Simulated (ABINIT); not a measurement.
# LiHF2 (C2/m): one start, several treatments of the self-energy, part 3 of 3

How much does the gap of LiHF2 (C2/m) depend on the approximation to the self-energy?

ABINIT 10.8.3.22 (patched build); PBEsol and many-body steps on it, plane waves. Known limits of the many-body steps: not at the basis limit; coarse k mesh.

So far. Step 10 (One-shot Hartree-Fock): Against G0W0 in ABINIT (4×4×2 mesh, 33 bands, screening to 122.5 eV, Godby-Needs plasmon pole), the gap moves by +7.859 eV. Step 12 (G0W0, contour deformation): Against G0W0 in ABINIT (4×4×2 mesh, 33 bands, screening to 122.5 eV, Godby-Needs plasmon pole), the gap moves by −0.009 eV.

### 13. Screening, 4×4×2 mesh, 33 bands, screening to 122.5 eV

This step: RPA screening on PBEsol, plane waves, norm-conserving pseudopotentials.

The input, run.abi:

```
acell 3*1.0 Angstrom
rprim 
  2.547496000000 -1.534899000000 0.000000000000
  2.547496000000 1.534899000000 0.000000000000
  -2.526944000000 -0.000000000000 4.201520000000
ntypat 3
znucl 3 1 9
natom 4
typat 1 2 3 3
xred 
  0.000000000000 0.000000000000 0.000000000000
  0.000000000000 0.000000000000 0.500000000000
  0.209803000000 0.209803000000 0.750702000000
  0.790197000000 0.790197000000 0.249298000000
pp_dirpath "pseudos"
pseudos "Li.upf, H.upf, F.upf"
ecut 36
ngkpt 4 4 2
nshiftk 1
shiftk 0 0 0
kptopt 1
chksymbreak 0
istwfk *1
occopt 1
irdwfk 1
optdriver 3
nband 33
ecuteps 4.5
inclvkb 2
awtr 1
symchi 1
gwcalctyp 1
nfreqre 0
nfreqim 16
indata_prefix "in"
outdata_prefix "out"
tmpdata_prefix "tmp"
```

The run is started by

```bash
$ abinit run.abi > log
```

Numbers of over 12 decimals in the logs are rounded to 6 here.

What it wrote:

```text
.Version 10.8.3.22 of ABINIT. v10.8.2 released Aug 2026.

 Symmetries : space group C2/m (# 12); Bravais mC (1-face-center monocl.)
[... echo of the input left out ...]
== DATASET  1 ==================================================================
-   mpi_nproc: 1, omp_nthreads: -1 (-1 if OMP is not activated)

--- !DatasetInfo
iteration_state: {dtset: 1, }
dimensions: {natom: 4, nkpt: 14, mband: 33, nsppol: 1, nspinor: 1, nspden: 1, mpw: 2327, }
cutoff_energies: {ecut:  36.0, pawecutdg:  -1.0, }
[...]
No. of calculated frequencies >  15, stop printing
 For q-point:  0.000010 0.000020 0.000030
  dielectric constant =   2.0545
  dielectric constant without local fields =   2.1514

  Average fulfillment of the sum rule on Im[epsilon] for q-point    1 :     33.03  [%]
[... wings left out ...]
  q-point number  2        q = ( 0.250000, 0.000000, 0.000000) [r.l.u.]
--------------------------------------------------------------------------------
[... chi0 elements left out ...]
  [... further frequencies ...]

 No. of calculated frequencies >  15, stop printing
  Average fulfillment of the sum rule on Im[epsilon] for q-point    2 :     46.47  [%]

 [... 12 further q-points ...]
```

Elapsed: 20 s, on 1 MPI rank of Arm Neoverse V2, shared host; peak memory 0.18 GiB.

Numbers from this step:

```yaml
eps_infinity_with_local_fields_on_this_mesh_along_the_program_s_q_direction: 2.054
the_same_without_local_fields: 2.151
plasma_frequency: 27.48 eV
plane_waves_in_the_screening_matrix: 105
```

### 14. G0W0, analytic continuation

This step: G0W0 on PBEsol, plane waves, norm-conserving pseudopotentials.

run.abi: that of step 13 with these lines changed.

```diff
@@ -25,11 +25,18 @@
 irdwfk 1
-optdriver 3
+optdriver 4
 nband 33
+gwcalctyp 1
+ecutsigx 36
+symsigma 1
+nkptgw 2
+kptgw 
+  0.0000000000 0.0000000000 0.5000000000
+  0.0000000000 0.0000000000 0.0000000000
+bdgw 
+  8 11
+  8 11
 ecuteps 4.5
-inclvkb 2
-awtr 1
-symchi 1
-gwcalctyp 1
-nfreqre 0
-nfreqim 16
+irdscr 1
+nomegasi 12
+omegasimax 25 eV
 indata_prefix "in"
```

The run is started by

```bash
$ abinit run.abi > log
```

What it wrote:

```text
.Version 10.8.3.22 of ABINIT. v10.8.2 released Aug 2026.

 Symmetries : space group C2/m (# 12); Bravais mC (1-face-center monocl.)
[... echo of the input left out ...]
== DATASET  1 ==================================================================
-   mpi_nproc: 1, omp_nthreads: -1 (-1 if OMP is not activated)

--- !DatasetInfo
iteration_state: {dtset: 1, }
dimensions: {natom: 4, nkpt: 14, mband: 33, nsppol: 1, nspinor: 1, nspden: 1, mpw: 2327, }
cutoff_energies: {ecut:  36.0, pawecutdg:  -1.0, }
[...]
Band     E0 <VxcDFT>   SigX SigC(E0)      Z dSigC/dE  Sig(E)    E-E0       E
[...]
11   8.543  -8.563  -3.435  -2.789   0.900  -0.111  -6.475   2.088  10.631
       11   0.000   0.000   0.000  -0.005  -0.001  -0.002  -0.009  -0.009  -0.009

== END DATASET(S) ==============================================================
================================================================================

 -outvars: echo values of variables after computation  --------
           etotal      0.0000000000E+00
            nband          33
             nkpt          14
          spgroup          12
 [... the other variables as echoed above ...]

 Calculation completed.
```

Elapsed: 4.3 s, on 1 MPI rank; peak memory 0.22 GiB.

This step gave:

* G0W0 gap on the points computed: 12.55 eV
* starting gap on the mesh: 8.408 eV
* k of the valence top: 0, 0, 0
* k of the conduction bottom: 0, 0, 0
* least direct G0W0 gap on the computed points: 12.55 eV

Against G0W0 in ABINIT (4×4×2 mesh, 33 bands, screening to 122.5 eV, Godby-Needs plasmon pole), the gap moves by −0.040 eV.

### 15. The runs together

Times are wall times on 1 MPI rank of Arm Neoverse V2, shared host, good to a factor of about two. A run's time includes the screening step that it read.

```csv
run,mesh,bands,screening cutoff (eV),DFT gap (eV),gap on the mesh (eV),direct (eV),ε∞ used,time
"G0W0, Godby-Needs plasmon pole",4×4×2,33,122.5,8.408,12.587,12.587,2.05,16 s
"G0W0, Hybertsen-Louie plasmon pole",4×4×2,33,122.5,8.408,13.047,13.047,2.05,15 s
"G0W0, von der Linden-Horsch plasmon pole",4×4×2,33,122.5,8.408,12.744,12.744,2.05,15 s
"G0W0, Engel-Farid plasmon pole",4×4×2,33,122.5,8.408,12.576,12.576,2.05,15 s
one-shot SEX,4×4×2,33,122.5,8.408,10.341,10.341,2.05,14 s
one-shot COHSEX,4×4×2,33,122.5,8.408,14.057,14.057,2.05,14 s
one-shot Hartree-Fock,4×4×2,-,-,8.408,20.446,20.446,-,1.9 s
"G0W0, contour deformation",4×4×2,33,122.5,8.408,12.578,12.578,2.06,17 s
"G0W0, analytic continuation",4×4×2,33,122.5,8.408,12.547,12.547,2.05,24 s
```

### 16. Summary of results

```json
{
  "G0W0, Godby-Needs plasmon pole": "12.587 eV",
  "G0W0, Hybertsen-Louie plasmon pole": "13.047 eV",
  "G0W0, von der Linden-Horsch plasmon pole": "12.744 eV",
  "G0W0, Engel-Farid plasmon pole": "12.576 eV",
  "one-shot SEX": "10.341 eV",
  "one-shot COHSEX": "14.057 eV",
  "one-shot Hartree-Fock": "20.446 eV",
  "G0W0, contour deformation": "12.578 eV",
  "G0W0, analytic continuation": "12.547 eV",
  "known limits": "not at the basis limit; coarse k mesh"
}
```

**Reading.** G0W0, Hybertsen-Louie plasmon pole: +0.460 eV against G0W0, Godby-Needs plasmon pole. G0W0, von der Linden-Horsch plasmon pole: +0.157 eV against G0W0, Godby-Needs plasmon pole. G0W0, Engel-Farid plasmon pole: −0.011 eV against G0W0, Godby-Needs plasmon pole. One-shot SEX: −2.246 eV against G0W0, Godby-Needs plasmon pole. One-shot COHSEX: +1.470 eV against G0W0, Godby-Needs plasmon pole. One-shot Hartree-Fock: +7.859 eV against G0W0, Godby-Needs plasmon pole. G0W0, contour deformation: −0.009 eV against G0W0, Godby-Needs plasmon pole. G0W0, analytic continuation: −0.040 eV against G0W0, Godby-Needs plasmon pole. Bare exchange alone opens the gap to 20.45 eV; against G0W0, correlation takes back 7.86 eV. Static COHSEX lies above G0W0: it lacks the factor Z and overstates the Coulomb hole of the filled states. Bands and cutoff are finite, so the gap is not at the basis limit. The miss can reach some tenths of an eV and take either sign; the mesh is an error of its own. In the G0W0 runs levels were corrected at 2 k points alone, so a gap called «on the mesh» is the least over those, and an edge elsewhere would be missed. The 4×4×2 mesh is coarse for this cell, which bears on the long-range parts of exchange and screening.

[Paths, hosts, dates, memory and timing lines, banners, echoed tables and standing remarks are left out of the program output.]

[Logs are printed without paths, hosts, clocks, repeated set-up lines and the standing remarks that a program may print on its own settings, such as how far it seeks lower states.]

[Runs of the session that timed out or met a known fault of the program may be left out.]

[Hosts, paths, dates, database ids (printed as entryN), source tags and the programs' standing remarks are cut or masked in the printed files.]

[G0W0 gaps are taken among the corrected bands and points alone; a level outside them can change the order at an edge.]

[Where the unnamed code stands beside ABINIT at settings called matched, ABINIT's density can come from a denser mesh and the files from another edition; pairs whose starting gaps differed by over 0.03 eV were left out, so agreement reads better than it is.]
